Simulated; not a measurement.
# MnAu₂ with parallel moments: anisotropy constant, anisotropy field and a test of the sin²θ law

In MnAu₂, square sheets of manganese are separated by double sheets of gold. In the real compound the moments lie in these sheets and turn from one to the next, forming a spiral about the main axis. Anyone who wants to tilt them with a magnet, or interpret a torque or resonance experiment, needs to know how firmly the crystal holds them in the plane. The calculation here takes the simpler state with all moments parallel and asks what field along the main axis lifts them fully out of the plane. The first attempt contains an error, which is found and corrected further on.

## The law of the angle

Let θ be the angle between the magnetisation and the main axis. In a uniaxial crystal the anisotropy energy per volume is

E(θ) = K₁ sin²θ + K₂ sin⁴θ + …

Spin-orbit coupling ties the spin direction to the lattice. To second order in this coupling, the energy is quadratic in the components of the spin direction. Tetragonal symmetry makes the two basal axes equivalent in such a form, so only a constant and a sin²θ term remain. Stopping there is the main approximation, and it gives

ΔE₉₀ = KV

ΔE₄₅ = ΔE₉₀/2

where ΔE is the energy per cell measured from the axial direction.

If K is negative, the basal plane is easy. With a field B along the axis, the energy per volume is then, apart from a constant,

E = |K| cos²θ − M_s B cos θ

Its minimum lies at cos θ = M_s B/(2|K|). The moment tilts in proportion to the field and reaches the axis at

B_K = 2|K|/M_s

## From the cell to the bulk

The computed energies come from the force theorem: the self-consistent density is held fixed, spin-orbit coupling is added for each magnetisation direction, and the band energies are compared.

| quantity | symbol | value | unit | origin |
| --- | --- | --- | --- | --- |
| energy per cell with the magnetisation in the basal plane (azimuth 135° from Cartesian x) less that along the main axis | ΔE_90 | −0.2839 | meV | computed [1] |
| spin moment per cell | M | 4.033 | μB | computed [2] |
| cell volume | V | 50.26 | Å³ | from the cell |
| computed energy per cell at 45° from the main axis | ΔE_45^DFT | −0.1420 | meV | computed [1] |
| energy in the basal plane at azimuth 180°, which shows the in-plane anisotropy | ΔE_90' | −0.2833 | meV | computed [1] |

[1] Computed: unnamed code, PBEsol, k mesh 16×16×16 (20×20×20 for the response sums), smearing 0.15 eV, spin-orbit coupling by the force theorem (second variation).

[2] Computed: unnamed code, PBEsol, k mesh 16×16×16 (20×20×20 for the response sums), smearing 0.15 eV.

Constants: e = 1.6022×10⁻¹⁹ C; μ_B = 9.2740×10⁻²⁴ J/T; μ_0 = 1.2566×10⁻⁶ N/A².

The energy difference is negative, so the plane is easy. To obtain an energy density, it is converted to joules and divided by a volume. The cell holds three atoms, and the volume per atom is taken:

K = ΔE₉₀/(V/3)

K = −0.2839 × 10⁻³ × 1.6022×10⁻¹⁹ J / (50.26/3 × 10⁻³⁰ m³) = −2.715 MJ/m³

The magnetisation follows from the spin moment, with g taken as 2 and the orbital moment left out:

M_s = Mμ_B/V

M_s = 4.033 × 9.2740×10⁻²⁴ J/T / (50.26 × 10⁻³⁰ m³) = 0.7442 MA/m

## A check that does not need the volume

Both K and M_s are cell quantities divided by a volume, so the volume must cancel from their ratio:

|K|/M_s = |ΔE₉₀|/(Mμ_B)

The left side, from the two results above, is

2.715/0.7442 ≈ 3.6 T

The right side, straight from the cell data, is

0.2839 × 10⁻³ × 1.6022×10⁻¹⁹ J / (4.033 × 9.2740×10⁻²⁴ J/T) ≈ 1.2 T

They differ by a factor of three, the number of atoms in the cell. The magnetisation was formed with the whole cell volume, but the energy of the whole cell was divided by the volume of one atom. Energy and volume must refer to the same cell. The corrected step is

K = ΔE₉₀/V

K = −0.2839 × 10⁻³ × 1.6022×10⁻¹⁹ J / (50.26 × 10⁻³⁰ m³) = −0.9050 MJ/m³

The ratio 0.9050/0.7442 is now about 1.2 T, as it should be.

## The field that lifts the moment

B_K = 2|K|/M_s = 2 × 0.9050/0.7442 = 2.43 T

This is the field inside the sample. In a thin plate whose normal is the main axis, the magnetisation also sets up a demagnetising field as it turns upward. At full tilt this is

μ₀M_s = 1.2566×10⁻⁶ × 0.7442 × 10⁶ = 0.935 T

The applied field must supply both, about 3.4 T in all. This sum carries the numerical uncertainty of ΔE₉₀, which is large, as the section on how far the numbers hold explains.

## The energy at 45°

The sin²θ law gives

ΔE₄₅ = −0.2839/2 = −0.1419 meV

The halving ends on a five, so the last digit could equally have been rounded the other way.

The directly computed energy at 45° allows the fourth-order term to be extracted for azimuth 135°, the only one at which the tilted direction was computed. In a tetragonal crystal K₂ may depend on the azimuth, while K₁ does not. With it included, ΔE₄₅ = K₁V/2 + K₂V/4 and ΔE₉₀ = K₁V + K₂V, so

K₂V = 2ΔE₉₀ − 4ΔE₄₅

K₂V = 2 × (−0.2839) − 4 × (−0.1420) = 2×10⁻⁴ meV

K₁V = −0.2839 − 0.0002 = −0.284 meV

Rounding of the two input energies can shift K₂V by as much as 3×10⁻⁴ meV. At azimuth 135° the fourth-order term therefore cannot be told from zero. This does not hold all round the plane. The second-order term is the same at every azimuth, so the difference between the two basal energies, −0.2833 − (−0.2839) = 6×10⁻⁴ meV, must come from higher orders. If it is all of fourth order, K₂V at azimuth 180° is 2×10⁻⁴ + 6×10⁻⁴ = 8×10⁻⁴ meV, more than rounding can explain. In these energies the fourth-order term is thus very small beside K₁V, but not zero.

| step | symbol | value | unit |
| --- | --- | --- | --- |
| anisotropy energy density | K | −0.9050 | MJ/m³ |
| saturation magnetisation | M_s | 0.7442 | MA/m |
| energy at 45° by the sin² law | ΔE_45 | −0.1419 | meV |
| anisotropy field | B_K | 2.43 | T |
| μ₀M_s, the demagnetising field of a thin plate magnetised along its normal | μ_0 M_s | 0.935 | T |
| fourth-order term per cell that the two computed energies imply | K_2 V | 2.00×10⁻⁴ | meV |
| second-order term per cell | K_1 V | −0.284 | meV |

| quantity | by hand | reference | unit | hand value less reference |
| --- | --- | --- | --- | --- |
| energy per cell at 45° from the main axis, azimuth 135° | −0.1419 | −0.1420 (a) | meV | +1.0×10⁻⁴ (+0.1 %) |
| energy per cell, basal plane less main axis | −0.2839 | −0.3217 (b) | meV | +0.0378 (+11.8 %) |

(a) Full calculation, as in [1].

(b) Second calculation, same functional: the same with tetrahedron integration in place of smearing.

## How far the numbers hold

At 45° the law and the full calculation agree within rounding. Both energies come from the same set of electronic states, so this supports the shape of the angular curve at azimuth 135°, not its height.

The second comparison bears on the height. With tetrahedron integration in place of smearing, the anisotropy energy is larger in magnitude; the value used here falls short of it by 11.8 %. Only the treatment of the level occupations near the Fermi energy differs between the two. At the same moment, B_K grows in proportion to ΔE₉₀, and the tetrahedron value would raise it by roughly 0.3 T. That step is not the whole uncertainty. The calculation also gives a numerical spread for each energy. With smearing, the spread is smaller than ΔE₉₀ itself but several times the gap between the two integrations, so even the first digit of B_K is not secure. With tetrahedra, the spread exceeds the anisotropy energy. The easy plane therefore rests on the smeared value; the tetrahedron value has the same sign but cannot confirm it. The choice of functional adds a further doubt.

Two effects outside the model both push the field upward in the real crystal:

- **Dipole forces between the moments.** These are absent from the computed energies. Manganese neighbours are closer within a sheet than between sheets, which favours moments lying in the plane, beyond the shape effect already counted.
- **The spiral.** A field along the axis closes it into a cone and finally into the parallel state. It must then also pay back the exchange energy that the spiral had gained.

Within the plane the moment comes out almost free. The two computed azimuths differ by only 6×10⁻⁴ meV, with 135° the lower. Tetrahedron integration gives the same order but a much larger difference, roughly 0.01 meV. Both differences are far smaller than the spreads of the energies they are taken from, so neither the size nor the sign of this small term is settled. The same caution applies to the size of the fourth-order term as a whole. If the in-plane term is really so small, the uniform precession mode, which would cost no energy in a perfectly isotropic plane, should lie low.

## What the clean sin²θ curve says about MnAu₂

Gold has strong spin-orbit coupling, so a large sin⁴θ term would have been no surprise. In the computed energies this term is small beside the sin²θ term, which need not mean that the coupling acts weakly. The gold 5d shell is nearly full, and gold feels the manganese moments only through a modest exchange field. If the energy is expanded in that field instead, odd orders vanish by time reversal, and the second order is again quadratic in the moment direction. To that order the law is sin²θ however strong the spin-orbit coupling may be. This is a possible reason for the small fourth-order term; the calculation does not test it.

Resolved by atom, the full calculation assigns to gold a pull into the plane. Manganese pulls the other way, towards the axis, and more strongly than a single gold atom, but the two gold atoms of the cell together outweigh it. These atomic shares add up to clearly less than the whole anisotropy energy. The remainder is assigned to no atom, so the division shows a tendency and is not a full account of why the plane is easy.

The run (SCF and magnetic anisotropy, from a saved state, PBEsol, spin-polarised, MnAu2, 3 atoms, k-mesh 16×16×16, cutoff 420 eV) took 3.4 min on 4 threads of Arm Neoverse N1, shared host. The earlier runs whose files it reads are not counted.

[Starting structures of one or more of these runs were taken from the Materials Project.]
